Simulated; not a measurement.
# Si (Fd-3m): Fe_i (tetrahedral), q = 0, part 2 of 2

How does the lattice of Si (Fd-3m) respond to Fe_i (tetrahedral) at charge 0, and which states lie at the filling edge? The model is a cell of 64 host atoms with 1 Fe put in.

Plane-wave PAW DFT, r2SCAN+U (5 eV); relaxation and single points of a defect supercell.

So far: The starting structure; Relaxation, r2SCAN+U (5 eV).

## 3. Single point

Level of this step: plane-wave PAW DFT, r2SCAN+U; single point of a neutral defect supercell on the structure relaxed with r2SCAN+U.

The relaxed structure is kept and the sampling changed to a 2×2×2 shifted mesh. This run also reports how far each state near the gap is spread, and the spin density at the nuclei.

The sampling is now a 2×2×2 shifted mesh.

Input file q0_M2.point/input.yaml:

```yaml
crystal:
  checkpoint: "../q0_M2.relax_smeared.run"
  host: checkpoint
basis:
  ecutwfc: 500
  xc_grid: 2
hamiltonian:
  xc: r2scan
  hubbard: { sites: [{ species: Fe, l: d, u_eff: 5.0 }] }
kpoints:
  mp_grid: { grid: [2, 2, 2], shift: [0.5, 0.5, 0.5] }
magnetization:
  spin_polarized: true
  initial_magnetization: 2
  spin_locking: { lock_magnetization: hard }
scf:
  occupations: { method: fermi_dirac, width: 0.01 }
  max_iter: 60
output:
  forces: true
  eigenvalues: true
  charged_corrections:
    epsilon: 13.32
    static_epsilon: 13.32
    defect_position: [0.5, 0.5, 0.750332]
  eigenstates: { localisation: true }
  populations: true
  efg: {}
  band_densities: [{ bands: [v1, v1] }, { bands: [c1, c1] }]
  write_density: true
  write_potential: true
  volumetric_format: npy
checkpoint:
  read: "../q0_M2.relax_smeared.run"
  write: "../q0_M2.point.run"
  compress: false
  write_wavefunctions: false
  write_every: 100000
```

Started as:

```bash
> dft run input.yaml --threads 4 --pin off --max-ram 8478MiB --backend cpu --events-out ev --progress --plain --runs-dir out
```

Numbers of over 12 decimals in the logs are rounded to 6 here.

The log of the run:

```text
[...]
crystal.checkpoint: the structure is that of <dir>, a `relax` run, at its step 4: its result, under r2scan at a charge of 0 e; 65 atoms read, 1 with a starting moment; crystal.structure_sha256 for this input is
[...]
Crystal: 65 atoms, lattice volume = 1290.932 Å³
Basis set: ecut = 500 eV, 32795 PW (Γ), exchange–correlation on 160×160×160 points (8 copies of the dense FFT grid, shifted against one another)
Bands: 202, of which v1, the nominal top of the filled ones, is band 136 counted from 1 (135 counted from 0)
Symmetry: 1 space group operations
[...]
k-points: 4 of 8 (time reversal used)
[...]
Stability of the state it starts from, as read at its close in the collinear treatment: not read, because the mixer in use, unlike msr1, does not test its closes by its own steps (another_mixer); its run was given moments
Starting moments: Σ|m| = 2 μB on 1 of 65 sites; this step starts from the density that it was given
[...]
SCF iter  13: F=-45381.969577 eV  HF=-45381.969577 eV  |F-HF|=1.13e-8  |Δ(HF+E_count)|=   1.38e-7  Δρ=8.74e-7 (↑8.74e-7 ↓6.54e-7)  dr2=1.83e-8  dr2_τ=7.82e-11  dr2_m=2.89e-9  M=2.000 μB ∫|m|=2.950 μB  ethr=3.68e-11  ⟨swp⟩=21.9  Hψ=13785  notcnv=0
SCF 1 converged in 13 iterations: F = -45381.969577 eV  dr2 = 1.83e-8
[...]
this state was not tested for a lower state beside it, because the mixer in use, unlike msr1, does not test its closes by its own steps (another_mixer; see scf.mixing.algorithm and scf.lower_state_search)
SCF converged after 13 iterations
Magnetization: 2.0000 μB (137.0000 up, 135.0000 down)
Absolute magnetization: 2.9535 μB (∫|ρ↑−ρ↓|, with the PAW one-centre terms)
[...]
Per-site moments (μB) at R_I (Å): [(0.000427665, 0.972457), (0.000427285, 0.972457), (0.000427932, 0.972473), [... 62 left out ...]
Free energy (F): -45381.969577 eV
[...]
Internal energy: -45381.969577 eV  (E = F + TS)
E sigma→0 (E₀):  -45381.969577 eV
Fermi energy:    6.773335 (↑ 6.649918, ↓ 6.807155) eV
[...]
--- Forces (eV/Å), atoms counted from 1 ---
  atom   1  Si     0.00054300     0.00006863    -0.02179681
  atom   2  Si    -0.00025572     0.02077822     0.00077983
  [... 13 atoms left out ...]
  atom  16  Si     0.04859938     0.04820384     0.04665973
  [... 10 atoms left out ...]
  atom  27  Si     0.08750843    -0.00004410     0.00082728
  [... 3 atoms left out ...]
  atom  31  Si     0.04745359    -0.04891964    -0.04955552
  [... 10 atoms left out ...]
  atom  42  Si     0.00105657     0.08925452     0.00245219
  [... 3 atoms left out ...]
  atom  46  Si    -0.04917274     0.04847457    -0.04861773
  [... 2 atoms left out ...]
  atom  49  Si     0.00110916    -0.00180465    -0.08986704
  [... 7 atoms left out ...]
  atom  57  Si    -0.00041149    -0.00024870     0.08699629
  [... 1 atom left out ...]
  atom  59  Si    -0.08928247    -0.00033594     0.00195995
  [... 1 atom left out ...]
  atom  61  Si    -0.04724210    -0.04727762     0.04881084
  [... 3 atoms left out ...]
  atom  65  Fe    -0.00158492     0.00078781    -0.00202161
  max |Σ_I F_I| component: 5.93e-3 eV/Å
--- PAW observables at the nuclei: V_zz in 10²¹ V/m², potentials from the cell's mean, atoms counted from 1 ---
  [... 30 lines on atoms farther from the defect left out ...]
  atom  16  Si V_zz =    -1.865502   η = 0.0022   by run symmetry: allowed
            electrostatic potential = -1357.911463 V   contact ρ = 12788.179419 e/Å³   contact ρ_s (e/Å³): all electrons +0.067142, valence +0.055514
  [... 20 lines on atoms farther from the defect left out ...]
  atom  27  Si V_zz =    +1.028705   η = 0.5702   by run symmetry: allowed
[...]
atom  31  Si V_zz =    -1.865794   η = 0.0024   by run symmetry: allowed
[...]
atom  42  Si V_zz =    +1.029566   η = 0.5670   by run symmetry: allowed
[...]
atom  46  Si V_zz =    -1.874451   η = 0.0013   by run symmetry: allowed
[...]
atom  49  Si V_zz =    +1.029811   η = 0.5658   by run symmetry: allowed
[...]
atom  57  Si V_zz =    +1.028585   η = 0.5713   by run symmetry: allowed
[...]
atom  59  Si V_zz =    +1.029542   η = 0.5677   by run symmetry: allowed
[...]
atom  61  Si V_zz =    -1.865029   η = 0.0021   by run symmetry: allowed
[...]
atom  65  Fe V_zz =    -0.006180   η = 0.2793   by run symmetry: allowed
[...]
--- Band table (eV; the first three rows and the last of 8) ---
[...]
[... further k-points left out ...]
Occupation matrices written to <dir>
--- Löwdin populations: 65 sites ---
  site symbol       q [e]    m [muB]
     0     Si      3.9615     0.0008
     1     Si      3.9615     0.0008
  [... 13 atoms left out ...]
    15     Si      3.9743     0.0481
  [... 10 atoms left out ...]
    26     Si      4.0089    -0.0531
  [... 3 atoms left out ...]
    30     Si      3.9742     0.0481
  [... 10 atoms left out ...]
    41     Si      4.0089    -0.0532
  [... 3 atoms left out ...]
    45     Si      3.9742     0.0482
  [... 2 atoms left out ...]
    48     Si      4.0089    -0.0532
  [... 7 atoms left out ...]
    56     Si      4.0088    -0.0531
  [... 1 atom left out ...]
    58     Si      4.0089    -0.0532
  [... 1 atom left out ...]
    60     Si      3.9743     0.0481
  [... 3 atoms left out ...]
    64     Fe     15.5379     2.2182
  spilling = 0.010088 (of n_electrons = 272.000000)
--- Band densities, each state counted as filled ---
  window                                       electrons  max residual (eV)  cut levels
  bands: [v1, v1]                    1.000000 + 1.000000             4.5e-4           4
  bands: [c1, c1]                    1.000000 + 1.000000             4.0e-4           8
```

Run time: 6.8 min. Hardware: 4 threads of Arm Neoverse V2, shared host; peak memory 7.4 GiB; 24 min of CPU time.

Under r2SCAN+U (5 eV) at a 2×2×2 shifted mesh the largest force component on this structure is 0.09 eV/Å.

From eigenstates.tsv, first k-point; energies on the run's zero. The participation number counts the atoms that a state is spread over, of 65; bands count from 0.

```csv
spin,band,energy (eV),occupation,participation,largest share on,share
down,129,5.435,1.00,55.3,Si17,0.02
down,130,5.737,1.00,27.9,Fe65,0.15
down,131,5.737,1.00,28.0,Fe65,0.15
down,132,5.935,1.00,3.8,Fe65,0.50
down,133,6.253,1.00,10.7,Fe65,0.28
down,134,6.254,1.00,10.7,Fe65,0.28
down,135,7.354,0.00,56.9,Fe65,0.06
down,136,7.407,0.00,62.3,Fe65,0.03
down,137,7.407,0.00,62.3,Fe65,0.03
down,138,7.801,0.00,61.7,Fe65,0.03
down,139,7.863,0.00,62.2,Fe65,0.03
up,131,5.248,1.00,46.0,Fe65,0.08
up,132,5.433,1.00,55.2,Si20,0.02
up,133,5.617,1.00,38.6,Fe65,0.09
up,134,5.617,1.00,38.6,Fe65,0.09
up,135,6.007,1.00,62.2,Fe65,0.03
up,136,6.007,1.00,62.2,Fe65,0.03
up,137,7.286,0.00,57.6,Fe65,0.05
up,138,7.398,0.00,64.2,Si62,0.02
up,139,7.398,0.00,64.2,Si53,0.02
up,140,7.762,0.00,61.9,Fe65,0.03
up,141,7.854,0.00,64.5,Si6,0.02
```

Under r2SCAN+U (5 eV) at the first k-point of a 2×2×2 shifted mesh, the highest filled state is spin down, spread over 11 of 65 atoms, and the lowest empty one, 1.03 eV above it, is spin up, spread over 58 of 65 atoms.

Valence electrons by atom (Löwdin), nearest atoms first, with the excess over far atoms of the same element, which can also hold differences between inequivalent host sites (the log counts sites from 0):

```csv
atom,distance from the centre (Å),electrons,excess
Fe65,0.00,15.538,-
Si16,2.40,3.974,0.013
Si46,2.40,3.974,0.013
Si31,2.40,3.974,0.013
Si61,2.40,3.974,0.013
Si42,2.74,4.009,0.048
Si27,2.75,4.009,0.048
Si49,2.75,4.009,0.048
```

The largest moments in the atoms' spheres: Fe65 2.12, Si49 -0.01, Si59 -0.01, Si42 -0.01, Si27 -0.01, Si58 -0.01 μB.

Contact couplings A = (2/3) μ0 ge μB gN μN ρs / (2S h), for each element's most abundant magnetic isotope:

```csv
atom,isotope,distance from the centre (Å),contact spin density (e/Å³),A (MHz)
Fe65,57Fe,0.00,-1.43,-15.3
Si31,29Si,2.40,0.0672,-4.4
Si61,29Si,2.40,0.0672,-4.4
Si16,29Si,2.40,0.0671,-4.4
Si46,29Si,2.40,0.0661,-4.4
Si12,29Si,4.73,-0.0620,4.1
Si60,29Si,4.74,-0.0620,4.1
Si20,29Si,4.74,-0.0620,4.1
Si36,29Si,4.73,-0.0618,4.1
Si29,29Si,4.52,0.0409,-2.7
```

Spin density in the ac plane at fractional y = 0.500, through the centre, with atoms of Si and Fe within 0.45 Å of it.

Values in e/Å³, 13 rows by 16 columns, each cell a mean:
```
0.0 0.0 0.0 0.0 0.0 0.0 0.0 0.0 0.0 0.0 0.0 0.0 0.0 0.0 0.0 0.0
0.0 0.0 0.0 0.0 0.0 0.0 0.0 0.0 0.0 0.0 0.0 0.0 0.0 0.0 0.0 0.0
0.0 0.0 0.0 0.0 0.0 0.0 0.0 0.6 1.1 0.1 0.0 0.0 0.0 0.0 0.0 0.0
0.0 0.0 0.0 0.0 0.0 0.0 0.1 1.1 1.8 0.2 0.0 0.0 0.0 0.0 0.0 0.0
0.0 0.0 0.0 0.0 0.0 0.0 0.0 0.0 0.1 0.0 0.0 0.0 0.0 0.0 0.0 0.0
0.0 0.0 0.0 0.0 0.0 0.0 0.0 0.0 0.0 0.0 0.0 0.0 0.0 0.0 0.0 0.0
0.0 0.0 0.0 0.0 0.0 0.0 0.0 0.0 0.0 0.0 0.0 0.0 0.0 0.0 0.0 0.0
0.0 0.0 0.0 0.0 0.0 0.0 0.0 0.0 0.0 0.0 0.0 0.0 0.0 0.0 0.0 0.0
0.0 0.0 0.0 0.0 0.0 0.0 0.0 0.0 0.0 0.0 0.0 0.0 0.0 0.0 0.0 0.0
0.0 0.0 0.0 0.0 0.0 0.0 0.0 0.0 0.0 0.0 0.0 0.0 0.0 0.0 0.0 0.0
0.0 0.0 0.0 0.0 0.0 0.0 0.0 0.0 0.0 0.0 0.0 0.0 0.0 0.0 0.0 0.0
0.0 0.0 0.0 0.0 0.0 0.0 0.0 0.0 0.0 0.0 0.0 0.0 0.0 0.0 0.0 0.0
0.0 0.0 0.0 0.0 0.0 0.0 0.0 0.0 0.0 0.0 0.0 0.0 0.0 0.0 0.0 0.0
```
Columns run along a (10.9 Å), rows up along c (10.9 Å). Atoms in or near the plane, at fractional coordinates: Si at (0.00, 0.00), Si at (0.25, 0.25), Si at (0.00, 0.50), Si at (0.25, 0.75), Si at (0.50, 0.00), Si at (0.75, 0.25), Si at (0.50, 0.50), Si at (0.75, 0.75), Fe at (0.50, 0.75).

Electrostatic potential energy in the ac plane at fractional y = 0.500, through the centre, with atoms of Si and Fe within 0.45 Å of it. With pseudopotentials it is smooth inside the atoms' cores, unlike the true potential.

Ten even steps from '_' (-52 eV) to '@' (10 eV), each cell a mean:
```
__::**@@@@@@@@@@@@@@@@@@@@##::__..==%%@@@@@@@@@@@@@@@@@@%%++..
++##%%@@@@@@@@@@@@@@@@@@@@%%##****%%@@@@@@@@@@@@@@@@@@@@@@%%**
@@@@@@@@@@@@@@@@@@@@@@@@@@@@@@@@@@@@@@@@@@@@@@@@@@@@@@@@@@@@@@
@@@@@@@@@@@@%%%%%%%%@@@@@@@@%%%%%%@@@@@@@@@@%%%%%%@@@@@@@@@@@@
@@@@@@@@@@%%++----**%%@@@@%%++----**%%@@@@##==--==##@@@@@@@@@@
@@@@@@@@@@##::____::##@@@@**::____--%%@@%%++______==%%@@@@@@@@
@@@@@@@@@@##--____--##@@@@**--....==%%@@%%**..__..++%%@@@@@@@@
@@@@@@@@@@%%##****##@@@@@@%%##++**%%@@@@@@%%##****%%@@@@@@@@@@
@@@@@@@@@@@@@@@@@@@@@@@@@@@@@@@@@@@@@@@@@@@@@@@@@@@@@@@@@@@@@@
%%%%@@@@@@@@@@@@@@@@@@@@@@@@%%%%%%@@@@@@@@@@@@@@@@@@@@@@@@@@%%
::++##@@@@@@@@@@@@@@@@@@@@%%++--==**%%@@@@@@@@@@@@@@@@@@%%**--
__..**%%@@@@@@@@@@@@@@@@@@**..____--%%@@@@@@@@@@@@@@@@@@%%==__
__::**@@@@@@@@@@@@@@@@@@@@##::____==%%@@@@@@@@@@@@@@@@@@%%++..
++##%%@@@@@@@@@@@@@@@@@@@@%%##++**##@@@@@@@@@@@@@@@@@@@@@@%%**
@@@@@@@@@@@@@@@@@@@@@@@@@@@@@@@@@@@@@@@@@@@@@@@@@@@@@@@@@@@@@@
@@@@@@@@@@@@%%%%%%%%@@@@@@@@@@@@@@@@@@@@@@@@%%%%%%@@@@@@@@@@@@
@@@@@@@@@@%%**----++%%@@@@@@@@@@@@@@@@@@@@##==--==##@@@@@@@@@@
@@@@@@@@@@##::____::##@@@@@@@@@@@@@@@@@@%%++______==%%@@@@@@@@
@@@@@@@@@@##--____--##@@@@@@@@@@@@@@@@@@%%**..__..++%%@@@@@@@@
@@@@@@@@@@%%##****##%%@@@@@@@@@@@@@@@@@@@@%%**++**%%@@@@@@@@@@
@@@@@@@@@@@@@@@@@@@@@@@@@@@@@@@@@@@@@@@@@@@@@@@@@@@@@@@@@@@@@@
%%%%@@@@@@@@@@@@@@@@@@@@@@@@%%%%%%%%@@@@@@@@@@@@@@@@@@@@@@@@%%
--++##@@@@@@@@@@@@@@@@@@@@%%==::--**%%@@@@@@@@@@@@@@@@@@%%**==
__..**%%@@@@@@@@@@@@@@@@@@**..____--%%@@@@@@@@@@@@@@@@@@%%==__
```
Columns run along a (10.9 Å; values clipped at the 3rd and 97th percentile), rows up along c (10.9 Å). Atoms in or near the plane, at fractional coordinates: Si at (0.00, 0.00), Si at (0.25, 0.25), Si at (0.00, 0.50), Si at (0.25, 0.75), Si at (0.50, 0.00), Si at (0.75, 0.25), Si at (0.50, 0.50), Si at (0.75, 0.75), Fe at (0.50, 0.75).

Valence density in the ac plane at fractional y = 0.500, through the centre, with atoms of Si and Fe within 0.45 Å of it. It is the smooth field of the valence electrons, not physical close to the nuclei.

Values in e/Å³, 13 rows by 16 columns, each cell a mean:
```
 0  0  0  0  0  0  0  0  0  0  0  0  0  0  0  0
 0  0  0  0  0  0  0  0  0  0  0  0  0  0  0  0
 0  0  0  0  0  0  0  4  7  0  0  0  0  0  0  0
 0  0  0  0  0  0  0  7 12  1  0  0  0  0  0  0
 0  0  0  0  0  0  0  0  0  0  0  0  0  0  0  0
 0  0  0  0  0  0  0  0  0  0  0  0  0  0  0  0
 0  0  0  0  0  0  0  0  0  0  0  0  0  0  0  0
 0  0  0  0  0  0  0  0  0  0  0  0  0  0  0  0
 0  0  0  0  0  0  0  0  0  0  0  0  0  0  0  0
 0  0  0  0  0  0  0  0  0  0  0  0  0  0  0  0
 0  0  0  0  0  0  0  0  0  0  0  0  0  0  0  0
 0  0  0  0  0  0  0  0  0  0  0  0  0  0  0  0
 0  0  0  0  0  0  0  0  0  0  0  0  0  0  0  0
```
Columns run along a (10.9 Å), rows up along c (10.9 Å). Atoms in or near the plane, at fractional coordinates: Si at (0.00, 0.00), Si at (0.25, 0.25), Si at (0.00, 0.50), Si at (0.25, 0.75), Si at (0.50, 0.00), Si at (0.75, 0.25), Si at (0.50, 0.50), Si at (0.75, 0.75), Fe at (0.50, 0.75).

From the caveats of place-levels on the r2SCAN+U (5 eV) run of this state at a 2×2×2 shifted mesh, each cut to its opening words:

- charge 0 (2 μB): flagged: stability check not made

## 4. What came out

| Item | Value |
| --- | --- |
| charge | 0 |
| total moment | 2.00 μB, locked in the input |
| energy gained in the first finished relaxation of this state as set up | 1.13 eV, from the start as set up |
| largest displacement from the places given at the start | 0.04 Å |
| neighbours of Fe65 | Si 2.40, Si 2.40, Si 2.40, Si 2.40, Si 2.75, Si 2.75, Si 2.75, Si 2.75, Si 2.75, Si 2.75 Å |
| highest filled state at the first k-point | spin down, spread over 11 of 65 atoms |
| lowest empty state at the first k-point | 1.03 eV above it, spin up, spread over 58 of 65 atoms |
| largest moment in an atom's sphere | 2.12 μB on Fe65 |
| largest contact hyperfine coupling | -15.3 MHz (57Fe, Fe65) |

**Reading.** At charge 0 the cell relaxes by 1.13 eV from its start (a figure that depends in part on that start) in its first finished relaxation; after the last one (r2SCAN+U (5 eV)) atoms stand up to 0.04 Å from the places given at the start; at the first k-point the highest filled state is spread over 11 of 65 atoms and the lowest empty one lies 1.03 eV above it. place-levels (r2SCAN+U) holds charge 0 at 2 μB, and puts (+1/0) at 0.93 eV above the valence top, with a gap of 0.77 eV. The energy fell by 1.134 eV from the randomly displaced start; against the sites as typed, Si31 ends farthest off, by 0.04 Å, once the mean shift is taken out. What this leaves open: the impurity's levels and spin depend on the U chosen (Fe d 5.0 eV).

[Logs are printed without paths, hosts, clocks, repeated set-up lines and the standing remarks that a program may print on its own settings, such as how far it seeks lower states.]

[Hosts, paths, dates, database ids (printed as entryN), source tags and the programs' standing remarks are cut or masked in the printed files.]

[A defect's name tells the site on which it was built; relaxed atoms can leave that site.]

[For some hosts the program warned that the k-mesh of the response run may be too coarse for force constants and the static dielectric constant; such warnings are not shown here.]
